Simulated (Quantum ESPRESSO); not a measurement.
Records of electronic-structure calculations. Some values are withheld and marked by numbers in brackets.

```
! title: MgS (Niningerite): zone-centre phonons
! method: DFT LDA, scalar-relativistic, plane waves, JTH PAW pseudopotentials
! program: Quantum ESPRESSO 7.5
! settings of one run: cutoff 60 Ry, 8×8×8 k-mesh, fixed occupations, response threshold 1.00e-18, field response on, q point (0, 0, 0)
! notes: These are harmonic frequencies at zero temperature: anharmonic shifts and linewidths and thermal expansion are left out.
! space group after relaxation: Fm-3m
! volume per atom: 16.9 Å³
! gap on the k-mesh: 2.65 eV
! highest optical zone-centre mode (no LO-TO term): 252.9 cm⁻¹
! highest mode moved by the LO-TO term: [1]
! mean high-frequency dielectric constant: 5.62
! largest Born charge in size (third of the trace): 2.30 e
! mean static dielectric constant: 14.3
! imaginary optical modes at the zone centre (no q mesh in this session): none
CELL_PARAMETERS angstrom
-2.56631 0.00000 2.56631
0.00000 2.56631 2.56631
-2.56631 2.56631 0.00000
ATOMIC_POSITIONS crystal
Mg 0.00000 0.00000 0.00000
S 0.50000 0.50000 0.50000
```

Q: Give the missing entries.

[1] highest mode moved by the LO-TO term (MgS (Niningerite)): 403.2 cm⁻¹. Along the directions run, the highest mode that the macroscopic field moves lies at 403 cm⁻¹.

Measured cost of this study's runs, whether or not they are used above (LDA, MgS, 2 atoms), on shared hosts:

| program | run | k-mesh | cutoff | hardware | runs | wall time |
| --- | --- | --- | --- | --- | --- | --- |
| Quantum ESPRESSO's pw.x | SCF | 6×6×6 | 60 Ry | 4 MPI ranks of Intel Xeon Platinum 8488C (Sapphire Rapids) | 1 | 3.1 s |
| Quantum ESPRESSO's pw.x | cell relaxation | 8×8×8 | 72 Ry | 4 MPI ranks of Intel Xeon Platinum 8488C (Sapphire Rapids) | 1 | 25 s |
| Quantum ESPRESSO's pw.x | SCF | 8×8×8 | 60 Ry | 4 MPI ranks of Intel Xeon Platinum 8488C (Sapphire Rapids) | 5 | 4.1 to 4.7 s each |
| Quantum ESPRESSO's ph.x | phonons by linear response | 8×8×8 | 60 Ry | 4 MPI ranks of Intel Xeon Platinum 8488C (Sapphire Rapids) | 5 | 53 to 60 s each |
| Quantum ESPRESSO's dynmat.x | zone-centre modes, IR and Raman | 8×8×8 | 60 Ry | 1 thread of Intel Xeon Platinum 8488C (Sapphire Rapids) | 2 | 0.73 to 0.77 s each |

Each time is that of one step. Some steps read the files of earlier runs, which need not all be listed here.

[Host names and launcher messages were left out of these logs when they were recorded.]

[Logs are printed without paths, hosts, clocks, repeated set-up lines and the standing remarks that a program may print on its own settings, such as how far it seeks lower states.]

[Hosts, paths, dates, database ids (printed as entryN), source tags and the programs' standing remarks are cut or masked in the printed files.]
